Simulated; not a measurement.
Entries from a set of simulations; values are calculated unless marked as measured.

```
! title: YbH3 (Fm-3m): phonons and vibrational spectra
! method: DFT PBE, scalar-relativistic, plane waves, PAW
! program: unnamed code
! settings of one run: cutoff 420 eV, 16×16×16 k-mesh, 4×4×4 q-mesh, Methfessel-Paxton occupations, smearing width 0.2 eV
! cost: 2 runs, 7 min in all on 8 threads of Intel Xeon Platinum 8259CL at 2.50GHz (Skylake/Cascade Lake), shared host (the runs of this entry)
! notes: The program’s warnings: eigensolver not converged and vibrations at or below zero. With no gap, or one that is small against the smearing, the frequencies hang on the k mesh and the smearing, most of all near Kohn anomalies. The phonon runs are without spin polarisation, although the cell has an odd electron count. The 4f shell is treated without a U, so valence and screening may be off. Spin-orbit coupling is left out, which can matter for the heavy elements here. A phonon run warned that its eigensolver left some bands unconverged in a pass. These are harmonic frequencies at zero temperature: [rest of the remark cut]
! space group (within 0.01 Å): Fm-3m
! volume per atom: 8.16 Å³
! electronic character: no gap on this mesh
! highest optical mode at the zone centre (no LO-TO term): 1104 cm⁻¹
! lowest optical zone-centre mode: 530 cm⁻¹
! lowest mode on the q mesh (acoustic modes at Γ apart): -124 cm⁻¹
! highest frequency on the path or at a solved wavevector: 1111 cm⁻¹
! imaginary modes on the 4×4×4 q mesh: yes
CELL_PARAMETERS angstrom
0.00000 2.53628 2.53628
2.53628 0.00000 2.53628
2.53628 2.53628 0.00000
ATOMIC_POSITIONS crystal
Yb 0.00000 0.00000 0.00000
H 0.75000 0.75000 0.75000
H 0.25000 0.25000 0.25000
H 0.50000 0.50000 0.50000
```

[Logs are printed without paths, hosts, clocks, repeated set-up lines and the standing remarks that a program may print on its own settings, such as how far it seeks lower states.]

[Hosts, paths, dates, database ids (printed as entryN), source tags and the programs' standing remarks are cut or masked in the printed files.]
